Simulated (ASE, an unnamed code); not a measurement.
**Molecular dynamics of bare MgSe nanowire along [001] (64 atoms)**

How do the atoms of bare MgSe nanowire along [001] (64 atoms) move, and what local order do they keep?

Main program and level: unnamed code; Kohn-Sham DFT, PBE, PAW (set soft_2, large core), plane waves.

The database entry behind the starting cell differs from later determinations by our own check (0.1 to 0.3 % short, probably kX units), so it need not match the best structure at ambient conditions.

## 1. The structure

The cell holds 64 atoms: 32 Mg and 32 Se. Its edges and angles: a = 18.177 Å, b = 18.177 Å, c = 10.902 Å, α = 90.0°, β = 90.0°, γ = 90.0°. It derives from MgSe (rock-salt). Square section of size parameter 4.53 Å cut from rock-salt MgSe (a = 5.451 Å) along [001], 2 periods, 10 Å of vacuum; not relaxed, displaced by a Gaussian of 0.02 Å. Vacuum lies along a and b. The structure repeats along c.

Before any run, some limits are plain. Sampling is at Γ alone, for a cell whose periodic width is 11 Å.

## 2. Dynamics at 300 K

A Nosé–Hoover thermostat steers the temperature while disturbing the dynamics little. The time step is 2.0 fs.

The input, input.yaml:

```yaml
crystal:
  lattice:
    - [18.1765, 0.0, 0.0]
    - [0.0, 18.1765, 0.0]
    - [0.0, 0.0, 10.902]
  atoms:
    - { symbol: Mg, position: [0.27619, 0.27508, 0.0012] }
    - { symbol: Se, position: [0.27306, 0.2742, 0.25189] }
    - { symbol: Mg, position: [0.27591, 0.27564, 0.49883] }
    - { symbol: Se, position: [0.27622, 0.2743, 0.74966] }
    - { symbol: Se, position: [0.27558, 0.42516, 0.00049] }
    - { symbol: Mg, position: [0.27504, 0.57557, 0.00192] }
    - { symbol: Mg, position: [0.27268, 0.42386, 0.24882] }
    - { symbol: Se, position: [0.2754, 0.57569, 0.24922] }
    - { symbol: Se, position: [0.27491, 0.42615, 0.49684] }
    - { symbol: Mg, position: [0.27413, 0.57357, 0.50323] }
    - { symbol: Mg, position: [0.27362, 0.42573, 0.75289] }
    - { symbol: Se, position: [0.2745, 0.57516, 0.74899] }
    - { symbol: Se, position: [0.27557, 0.72473, 0.99815] }
    - { symbol: Mg, position: [0.27637, 0.72287, 0.25165] }
    - { symbol: Se, position: [0.27441, 0.72783, 0.50363] }
    - { symbol: Mg, position: [0.27557, 0.72662, 0.7504] }
    - { symbol: Mg, position: [0.57753, 0.27488, 0.99749] }
    - { symbol: Se, position: [0.42614, 0.27541, 0.00072] }
    - { symbol: Mg, position: [0.42405, 0.27402, 0.24568] }
    - { symbol: Se, position: [0.57327, 0.27665, 0.25134] }
    - { symbol: Mg, position: [0.57536, 0.275, 0.50265] }
    - { symbol: Se, position: [0.42362, 0.2734, 0.5003] }
    - { symbol: Mg, position: [0.42427, 0.27372, 0.74982] }
    - { symbol: Se, position: [0.57599, 0.275, 0.74982] }
    - { symbol: Mg, position: [0.42788, 0.42617, 0.9995] }
    - { symbol: Se, position: [0.57666, 0.42769, 0.99529] }
    - { symbol: Mg, position: [0.57356, 0.57536, 0.99769] }
    - { symbol: Se, position: [0.42457, 0.57609, 0.99864] }
    - { symbol: Mg, position: [0.57503, 0.42333, 0.25003] }
    - { symbol: Se, position: [0.4259, 0.42624, 0.25203] }
    - { symbol: Mg, position: [0.42493, 0.57606, 0.24991] }
    - { symbol: Se, position: [0.57426, 0.57403, 0.24988] }
    - { symbol: Mg, position: [0.42618, 0.42417, 0.50158] }
    - { symbol: Se, position: [0.57551, 0.42458, 0.4978] }
    - { symbol: Mg, position: [0.57699, 0.57483, 0.49919] }
    - { symbol: Se, position: [0.4234, 0.57587, 0.4961] }
    - { symbol: Mg, position: [0.57693, 0.42285, 0.7506] }
    - { symbol: Se, position: [0.42546, 0.42559, 0.75208] }
    - { symbol: Mg, position: [0.42541, 0.57568, 0.75114] }
    - { symbol: Se, position: [0.5743, 0.57464, 0.75216] }
    - { symbol: Mg, position: [0.42479, 0.72369, 0.99685] }
    - { symbol: Se, position: [0.57405, 0.72499, 0.99874] }
    - { symbol: Mg, position: [0.57457, 0.72575, 0.24824] }
    - { symbol: Se, position: [0.42612, 0.72284, 0.24814] }
    - { symbol: Mg, position: [0.42403, 0.7233, 0.50169] }
    - { symbol: Se, position: [0.57323, 0.72583, 0.5002] }
    - { symbol: Mg, position: [0.57377, 0.72476, 0.75012] }
    - { symbol: Se, position: [0.42406, 0.72422, 0.74953] }
    - { symbol: Se, position: [0.72544, 0.27592, 0.00132] }
    - { symbol: Mg, position: [0.72415, 0.27454, 0.2476] }
    - { symbol: Se, position: [0.72578, 0.27527, 0.49971] }
    - { symbol: Mg, position: [0.72164, 0.27436, 0.74905] }
    - { symbol: Mg, position: [0.72575, 0.42475, 0.00046] }
    - { symbol: Se, position: [0.72393, 0.57499, 0.00194] }
    - { symbol: Se, position: [0.72519, 0.42478, 0.25071] }
    - { symbol: Mg, position: [0.72418, 0.57488, 0.25006] }
    - { symbol: Mg, position: [0.72483, 0.42366, 0.50151] }
    - { symbol: Se, position: [0.72702, 0.57488, 0.49933] }
    - { symbol: Se, position: [0.72531, 0.42592, 0.75105] }
    - { symbol: Mg, position: [0.72166, 0.57683, 0.75342] }
    - { symbol: Mg, position: [0.72486, 0.72293, 0.99987] }
    - { symbol: Se, position: [0.72252, 0.7243, 0.24959] }
    - { symbol: Mg, position: [0.72425, 0.72435, 0.50138] }
    - { symbol: Se, position: [0.7246, 0.72463, 0.75084] }
kpoints:
  mp_grid: { grid: [1, 1, 1] }
hamiltonian:
  xc: pbe
  pseudopotentials: { kind: paw, core: large }
scf:
  occupations: { method: fixed }
output:
  forces: true
md:
  timestep: 2.0
  n_steps: 59
  ensemble: nvt_nose_hoover
  temperature: 300
  initial_velocities: maxwell_boltzmann
  seed: 7342
```

On the command line:

```bash
$ dft run input.yaml --threads 4 --pin off --max-ram 8192MiB --backend cpu --events-out ev --progress --plain --runs-dir out
```

Numbers of over 12 decimals in the logs are rounded to 6 here.

Log:

```text
Warning: md: disabling space-group detection — thermal motion breaks the input geometry's symmetry, so no spatial operation reduces the k-mesh or symmetrises the density; time reversal is kept, so that k and −k are solved as one point where they differ and the mesh holds both, and exact exchange and, on two spinor components, a DFT+U term hold to it where the run has them: [...]
Engine: dft, aarch64-unknown-linux-gnu
Pseudopotentials: kind: paw
Pseudopotential: Mg, paw, valence charge 10, recommended cutoff 420 eV (normal), Mg.paw
Pseudopotential: Se, paw, valence charge 6, recommended cutoff 420 eV (normal), Se.paw#standard-large-core
[... 5 lines on functional and potentials left out ...]
Crystal: 64 atoms, lattice volume = 3601.859 Å³
Basis set: ecut = 420 eV, 70553 PW (Γ), exchange–correlation on 250×250×150 points (8 copies of the dense FFT grid, shifted against one another)
Bands: 320, of which v1, the nominal top of the filled ones, is band 256 counted from 1 (255 counted from 0)
Symmetry: 1 space group operations
k-points: 1
[... 5 lines on functional and potentials left out ...]
Initial density: superposition of atomic densities (neutral atoms: chi_scale 0, normalization atom)
Initial wavefunctions: pseudopotential atomic-orbital guess
Functional: x = pbe(κ = 0.804, μ = 0.219515), c = pbe(β = 0.066725)
SCF iter   1: F=—  HF=-144148.673577 eV  |F-HF|=—  |Δ(HF+E_count)|=         —  Δρ=2.38e-2  dr2=5.49e1  ethr=3.10e-3  ⟨swp⟩=5.0  Hψ=1026  notcnv=0  defer=60
preconditioner: auto → Resta (q_TF=auto, 1.971 Å⁻¹)  ε∞=2.0  [insulator: Δε(μ)=3.113 eV  Ē_g=10.035 eV  n_scr=474 (ndim 8)  ℏωp=9.9 eV  f_vac=0.530  ε∞_Penn≈2.0  vacuum switching on, ρ_ref=7.3e-3 e/Å³]
SCF iter   2: F=—  HF=-144131.860641 eV  |F-HF|=—  |Δ(HF+E_count)|=    1.68e1  Δρ=9.39e-3  dr2=5.45e0  ethr=3.10e-3  ⟨swp⟩=4.0  Hψ=500  notcnv=0  defer=60
SCF iter   3: F=—  HF=-144131.094030 eV  |F-HF|=—  |Δ(HF+E_count)|=   7.67e-1  Δρ=4.01e-3  dr2=9.63e-1  ethr=1.06e-3  ⟨swp⟩=3.0  Hψ=427  notcnv=0  defer=60
SCF iter   4: F=—  HF=-144131.102925 eV  |F-HF|=—  |Δ(HF+E_count)|=   8.90e-3  Δρ=1.46e-3  dr2=3.21e-1  ethr=1.88e-4  ⟨swp⟩=4.0  Hψ=457  notcnv=0  defer=62
SCF iter   5: F=—  HF=-144131.076014 eV  |F-HF|=—  |Δ(HF+E_count)|=   2.69e-2  Δρ=2.73e-4  dr2=9.26e-3  ethr=6.28e-5  ⟨swp⟩=4.0  Hψ=437  notcnv=0  defer=62
SCF iter   6: F=—  HF=-144131.077490 eV  |F-HF|=—  |Δ(HF+E_count)|=   1.48e-3  Δρ=1.00e-4  dr2=6.35e-4  ethr=1.81e-6  ⟨swp⟩=3.0  Hψ=457  notcnv=0  defer=62
SCF iter   7: F=—  HF=-144131.077844 eV  |F-HF|=—  |Δ(HF+E_count)|=   3.54e-4  Δρ=3.33e-5  dr2=1.46e-4  ethr=1.24e-7  ⟨swp⟩=3.0  Hψ=475  notcnv=0  defer=62
SCF iter   8: F=—  HF=-144131.077845 eV  |F-HF|=—  |Δ(HF+E_count)|=   2.06e-7  Δρ=6.75e-6  dr2=3.78e-6  ethr=2.84e-8  ⟨swp⟩=2.0  Hψ=356  notcnv=0  defer=61
SCF iter   9: F=—  HF=-144131.076534 eV  |F-HF|=—  |Δ(HF+E_count)|=   1.31e-3  Δρ=4.80e-6  dr2=1.36e-6  ethr=7.38e-10  ⟨swp⟩=3.0  Hψ=655  notcnv=0  defer=60
SCF iter  10: F=—  HF=-144131.076535 eV  |F-HF|=—  |Δ(HF+E_count)|=   4.25e-7  Δρ=2.18e-6  dr2=1.43e-7  ethr=2.65e-10  ⟨swp⟩=3.0  Hψ=439  notcnv=0  defer=60
SCF iter  11: F=—  HF=-144131.076535 eV  |F-HF|=—  |Δ(HF+E_count)|=   1.78e-7  Δρ=5.52e-7  dr2=7.29e-8  ethr=1.25e-11  ⟨swp⟩=6.0  Hψ=1078  notcnv=0
SCF iter  12: F=-144131.076535 eV  HF=-144131.076535 eV  |F-HF|=4.02e-9  |Δ(HF+E_count)|=   1.42e-8  Δρ=1.72e-7  dr2=4.85e-9  ethr=1.25e-11  ⟨swp⟩=5.0  Hψ=822  notcnv=0
SCF 1 converged in 12 iterations: F = -144131.076535 eV  dr2 = 4.85e-9
  greatest PAW one-centre occupation: 1.000 electrons in one spin orbital (limit 2), on the Mg atom at site 30 (counted from 0), in its partial waves of l = 0
md step     0: t =     0.00 fs  T =   300.0 K  F+E_penalty+E_count = -144131.07653496 eV  E_kin = 2.443014 eV  conserved = -144128.63352098 eV  (12 SCF iters)
[...]
md step     1: t =     2.00 fs  T =   299.9 K  F+E_penalty+E_count = -144131.07600002 eV  E_kin = 2.442486 eV  conserved = -144128.63351419 eV  (7 SCF iters)
[...]
md step     2: t =     4.00 fs  T =   300.3 K  F+E_penalty+E_count = -144131.07865677 eV  E_kin = 2.445150 eV  conserved = -144128.63350681 eV  (7 SCF iters)
md step     3: t =     6.00 fs  T =   301.0 K  F+E_penalty+E_count = -144131.08471952 eV  E_kin = 2.451217 eV  conserved = -144128.63350038 eV  (7 SCF iters)
md step     4: t =     8.00 fs  T =   302.2 K  F+E_penalty+E_count = -144131.09442331 eV  E_kin = 2.460918 eV  conserved = -144128.63349443 eV  (7 SCF iters)
md step     5: t =    10.00 fs  T =   303.9 K  F+E_penalty+E_count = -144131.10800538 eV  E_kin = 2.474483 eV  conserved = -144128.63348785 eV  (3 SCF iters)
md step     6: t =    12.00 fs  T =   306.0 K  F+E_penalty+E_count = -144131.12568097 eV  E_kin = 2.492114 eV  conserved = -144128.63348299 eV  (3 SCF iters)
md step     7: t =    14.00 fs  T =   308.7 K  F+E_penalty+E_count = -144131.14761438 eV  E_kin = 2.513953 eV  conserved = -144128.63348523 eV  (3 SCF iters)
md step     8: t =    16.00 fs  T =   311.9 K  F+E_penalty+E_count = -144131.17388868 eV  E_kin = 2.540064 eV  conserved = -144128.63349722 eV  (4 SCF iters)
md step     9: t =    18.00 fs  T =   315.6 K  F+E_penalty+E_count = -144131.20447617 eV  E_kin = 2.570395 eV  conserved = -144128.63351824 eV  (3 SCF iters)
md step    10: t =    20.00 fs  T =   319.9 K  F+E_penalty+E_count = -144131.23921511 eV  E_kin = 2.604755 eV  conserved = -144128.63354857 eV  (7 SCF iters)
md step    11: t =    22.00 fs  T =   324.5 K  F+E_penalty+E_count = -144131.27779778 eV  E_kin = 2.642805 eV  conserved = -144128.63358701 eV  (2 SCF iters)
md step    12: t =    24.00 fs  T =   329.6 K  F+E_penalty+E_count = -144131.31977353 eV  E_kin = 2.684055 eV  conserved = -144128.63363376 eV  (3 SCF iters)
md step    13: t =    26.00 fs  T =   335.0 K  F+E_penalty+E_count = -144131.36457050 eV  E_kin = 2.727889 eV  conserved = -144128.63368849 eV  (2 SCF iters)
md step    14: t =    28.00 fs  T =   340.6 K  F+E_penalty+E_count = -144131.41153475 eV  E_kin = 2.773610 eV  conserved = -144128.63374670 eV  (3 SCF iters)
md step    15: t =    30.00 fs  T =   346.4 K  F+E_penalty+E_count = -144131.45998338 eV  E_kin = 2.820486 eV  conserved = -144128.63380337 eV  (2 SCF iters)
md step    16: t =    32.00 fs  T =   352.2 K  F+E_penalty+E_count = -144131.50926414 eV  E_kin = 2.867812 eV  conserved = -144128.63385447 eV  (3 SCF iters)
md step    17: t =    34.00 fs  T =   358.0 K  F+E_penalty+E_count = -144131.55881086 eV  E_kin = 2.914964 eV  conserved = -144128.63389718 eV  (2 SCF iters)
md step    18: t =    36.00 fs  T =   363.7 K  F+E_penalty+E_count = -144131.60818270 eV  E_kin = 2.961439 eV  conserved = -144128.63393129 eV  (3 SCF iters)
md step    19: t =    38.00 fs  T =   369.2 K  F+E_penalty+E_count = -144131.65707662 eV  E_kin = 3.006869 eV  conserved = -144128.63395809 eV  (2 SCF iters)
md step    20: t =    40.00 fs  T =   374.7 K  F+E_penalty+E_count = -144131.70530902 eV  E_kin = 3.051004 eV  conserved = -144128.63397807 eV  (7 SCF iters)
md step    21: t =    42.00 fs  T =   379.9 K  F+E_penalty+E_count = -144131.75276847 eV  E_kin = 3.093661 eV  conserved = -144128.63399619 eV  (3 SCF iters)
md step    22: t =    44.00 fs  T =   384.9 K  F+E_penalty+E_count = -144131.79934923 eV  E_kin = 3.134661 eV  conserved = -144128.63402098 eV  (3 SCF iters)
md step    23: t =    46.00 fs  T =   389.7 K  F+E_penalty+E_count = -144131.84488017 eV  E_kin = 3.173761 eV  conserved = -144128.63405669 eV  (2 SCF iters)
[...]
md step    52: t =   104.00 fs  T =   279.5 K  F+E_penalty+E_count = -144131.44739993 eV  E_kin = 2.275809 eV  conserved = -144128.63435618 eV  (3 SCF iters)
md step    53: t =   106.00 fs  T =   269.9 K  F+E_penalty+E_count = -144131.38380207 eV  E_kin = 2.197780 eV  conserved = -144128.63430908 eV  (2 SCF iters)
md step    54: t =   108.00 fs  T =   260.2 K  F+E_penalty+E_count = -144131.31805188 eV  E_kin = 2.118764 eV  conserved = -144128.63424314 eV  (3 SCF iters)
md step    55: t =   110.00 fs  T =   250.5 K  F+E_penalty+E_count = -144131.25115429 eV  E_kin = 2.039773 eV  conserved = -144128.63416332 eV  (2 SCF iters)
md step    56: t =   112.00 fs  T =   240.9 K  F+E_penalty+E_count = -144131.18438620 eV  E_kin = 1.962076 eV  conserved = -144128.63406922 eV  (2 SCF iters)
md step    57: t =   114.00 fs  T =   231.7 K  F+E_penalty+E_count = -144131.11926485 eV  E_kin = 1.887165 eV  conserved = -144128.63396110 eV  (3 SCF iters)
md step    58: t =   116.00 fs  T =   223.1 K  F+E_penalty+E_count = -144131.05750230 eV  E_kin = 1.816704 eV  conserved = -144128.63384157 eV  (2 SCF iters)
[...]
md step    59: t =   118.00 fs  T =   215.2 K  F+E_penalty+E_count = -144131.00094928 eV  E_kin = 1.752481 eV  conserved = -144128.63371784 eV  (7 SCF iters)
SCF converged after 7 iterations
Free energy (F): -144131.000949 eV
Harris-Foulkes:  -144131.000949 eV  (|F-HF|=1.54e-8)
Internal energy: -144131.000949 eV  (E = F + TS)
E sigma→0 (E₀):  -144131.000949 eV
Fermi energy:    -1.138830 eV
--- Per-component energies (eV) ---
  E_band       = -14581.915111
  E_kinetic    = 5677.704599
  E_local      = -202277.666981  (includes V_loc(G=0)·N_el)
  E_nonlocal   = 4742.577640
  E_hartree    = 91154.691862
  E_xc         = -7049.153832
  E_vxc        = -3842.172844  (∫ρ·V_xc dr)
  E_paw        = -79904.115039  (= ΣΔE_a)
  E_vpaw       = -1191.709451  (= ΣTr[D̂ρ^β])
  E_aug_tail   = -0.000068  (compensation charges beyond the density's cutoff)
  E_ewald      = 43524.960870
  E_smearing   = -0.000000  (= −TS)
  E_closure    = 0.000000  (closes the sum)
  Σ components = -144131.000949   (vs F -144131.000949, Δ=0.00e0)
--- Forces (eV/Å), atoms counted from 1 ---
  atom   1  Mg     0.34333582     0.26143167     0.20554381
  atom   2  Se     0.01222513     0.13325955    -0.03065183
  atom   3  Mg    -0.00681007     0.00509720     0.25299557
  atom   4  Se    -0.05244426     0.01116732     0.36638811
  atom   5  Se    -0.03108744    -1.17131869     0.07005930
  atom   6  Mg     0.15789852    -0.22783456    -0.11481619
  atom   7  Mg     0.34688645    -0.41655045     0.25188437
  atom   8  Se     0.19022069     1.18322230     0.06729151
  atom   9  Se     0.24896889    -0.44089202    -0.05140308
  atom  10  Mg     0.37730889    -0.36283351     0.17457564
  atom  11  Mg     0.32602798    -0.02403171    -0.26900308
  atom  12  Se     0.20668584     1.18135797     0.11278545
  atom  13  Se     0.09626324    -0.09885255     0.17910797
  atom  14  Mg     0.16716731    -0.19057559     0.00239158
[...]
atom  63  Mg     0.07455944     0.14133644     0.13984736
  atom  64  Se     0.28893435    -0.21949456     0.21373879
  max |Σ_I F_I| component: 4.01e-5 eV/Å
--- MD trajectory: 59 steps, t = 0.0 → 118.0 fs ---
  final state: T = 215.2 K   F+E_penalty+E_count = -144131.00094928 eV   E_kin = 1.752481 eV
  conserved energy: peak-to-peak 1.050e-3 eV (1.640e-5 eV/atom) over 118.0 fs
```

It took 27 min on 4 threads of Arm Neoverse N1, shared host; peak memory 3.4 GiB.

In the SCF lines HF is the Harris–Foulkes energy and dr2 the Hartree energy of the density residual, in eV; the loop may stop once dr2 is under the threshold and the program's other checks hold. Hψ counts applications of the Hamiltonian.

The program notes that potentials were chosen by core size and it switched symmetry off.

The trajectory, sampled:

```
time (fs)  T (K)  potential (meV/atom)  conserved (meV/atom)
      0.0    300                   0.0                  0.00
      8.0    302                  -0.3                  0.00
     16.0    312                  -1.5                  0.00
     24.0    330                  -3.8                  0.00
     32.0    352                  -6.8                 -0.01
     40.0    375                  -9.8                 -0.01
     48.0    394                 -12.7                 -0.01
     56.0    408                 -15.1                 -0.01
     62.0    411                 -16.1                 -0.02
     70.0    403                 -16.1                 -0.02
     78.0    382                 -14.7                 -0.01
     86.0    354                 -12.6                 -0.01
     94.0    323                 -10.0                 -0.01
    102.0    289                  -6.7                 -0.01
    110.0    250                  -2.7                 -0.01
    118.0    215                   1.2                  0.00
```

Mean square displacement from the first frame to the last: Mg 0.10 Å², Se 0.087 Å².

Mean square displacement against time lag:

```
time lag (fs)  Mg (Å²)  Se (Å²)
          2.0   1.4e-4   4.1e-5
          4.0   5.7e-4   1.7e-4
          6.0  0.00128   3.8e-4
          8.0  0.00228   6.7e-4
         14.0  0.00692  0.00207
         16.0  0.00899  0.00271
         18.0   0.0113  0.00344
         20.0   0.0138  0.00425
         22.0   0.0166  0.00514
         26.0   0.0227  0.00717
         28.0   0.0260  0.00831
         32.0   0.0331   0.0108
         34.0   0.0368   0.0122
         38.0   0.0444   0.0151
         40.0   0.0483   0.0166
         42.0   0.0523   0.0183
         44.0   0.0562   0.0199
         46.0   0.0601   0.0217
         52.0   0.0716   0.0271
         54.0   0.0753   0.0290
         56.0   0.0788   0.0310
         60.0   0.0856   0.0349
```

Over the second half of 118 fs the temperature averages 333 K, falling from about 407 to 242 K (means over the first and last quarter of that half). The conserved energy stays within 0.016 meV/atom, peak to peak. From first frame to last Mg has the largest mean square displacement, 0.10 Å² at the end; the farthest move is 0.64 Å. The run spans 0.12 ps, too short for its means to be equilibrium values.

## 3. Local order late in the run

The g(r) is a mean over the second half; what follows it is taken at the last frame.

Mean of 16 frames; normalised to the volume that the atoms fill. g(r), total and by pair (bins of 0.2 Å):

```
r (Å)  total  Mg-Mg  Mg-Se  Se-Se
 2.40   0.24   0.00   0.47   0.00
 2.60   1.84   0.00   3.67   0.00
 2.80   2.72   0.00   5.45   0.00
 3.00   0.34   0.20   0.57   0.00
 3.20   0.23   0.87   0.01   0.03
 3.40   0.41   1.58   0.00   0.08
 3.60   0.96   2.45   0.00   1.40
 3.80   0.96   1.94   0.00   1.91
 4.00   1.12   1.36   0.03   3.07
 4.20   0.57   0.72   0.12   1.33
 4.40   0.18   0.06   0.23   0.21
 4.60   0.60   0.00   1.18   0.05
 4.80   0.68   0.00   1.36   0.00
 5.00   0.09   0.02   0.17   0.00
 5.20   0.20   0.59   0.01   0.21
 5.40   0.64   1.17   0.12   1.14
 5.60   0.45   0.31   0.42   0.65
 5.80   0.49   0.01   0.97   0.03
 6.00   0.78   0.18   1.46   0.00
 6.20   0.94   0.54   1.60   0.00
 6.40   0.60   0.88   0.67   0.18
 6.60   0.67   1.28   0.11   1.18
 6.80   0.58   0.73   0.01   1.58
 7.00   0.14   0.10   0.00   0.47
 7.20   0.04   0.11   0.01   0.06
 7.40   0.13   0.30   0.06   0.08
 7.60   0.32   0.56   0.12   0.49
 7.80   0.43   0.53   0.28   0.63
```

Bonds by pair of elements; cutoffs follow the first minimum of g(r), held within bounds set by covalent radii, and pairs that aren't listed don't count as bonded:

```
pair A-B  cutoff (Å)  bonds  mean length (Å)  spread (Å)  shortest (Å)  B about A  A about B
   Mg-Se        3.33    160             2.75        0.11          2.55          5          5
```

How many atoms have how many bonded neighbours:

```
element  mean  4   5  6
     Mg     5  8  16  8
     Se     5  8  16  8
```

Bond angles, per cent of each kind in bins of 5°:

```
angle (°)  Mg-Se-Mg  Se-Mg-Se
    65–70       1.8       0.0
    70–75       5.2       0.3
    75–80      10.4       5.2
    80–85      25.0      14.0
    85–90      11.9       8.2
    90–95      11.6      18.0
   95–100      11.0      22.0
  100–105       3.0       8.8
  105–110       0.6       1.8
  110–115       0.0       0.9
  115–120       0.0       1.2
  120–125       0.0       0.0
  125–130       0.0       0.0
  130–135       0.0       0.0
  135–140       0.0       0.0
  140–145       0.0       0.0
  145–150       0.0       0.0
  150–155       2.7       3.0
  155–160       6.4       3.0
  160–165       5.5       4.6
  165–170       3.7       6.7
  170–175       1.2       1.8
  175–180       0.0       0.3
```

Bond angles (no mean is given where the spread exceeds 20°):

```
   angle  count  mean (°)  spread (°)
Mg-Se-Mg    328         -           -
Se-Mg-Se    328         -           -
```

Bond length by coordination (bonds to H left out):

```
element  coordination  atoms  mean bond length (Å)
     Mg             4      8                  2.73
     Mg             5     16                  2.74
     Mg             6      8                  2.79
     Se             4      8                  2.71
     Se             5     16                  2.77
     Se             6      8                  2.76
```

First main peaks of g(r), for some of the pairs, lie near 3.71 Å (Mg-Mg) and 2.73 Å (Mg-Se). Counting bonds as in the table, 50 % of Mg atoms have 5 and 50 % of Se atoms have 5 bonded neighbours. Bonds at Mg atoms with 4 neighbours average 2.73 Å, against 2.79 Å at those with 6.

[end of part 1 of 2]

[Logs are printed without paths, hosts, clocks, repeated set-up lines and the standing remarks that a program may print on its own settings, such as how far it seeks lower states.]

[Hosts, paths, dates, database ids (printed as entryN), source tags and the programs' standing remarks are cut or masked in the printed files.]
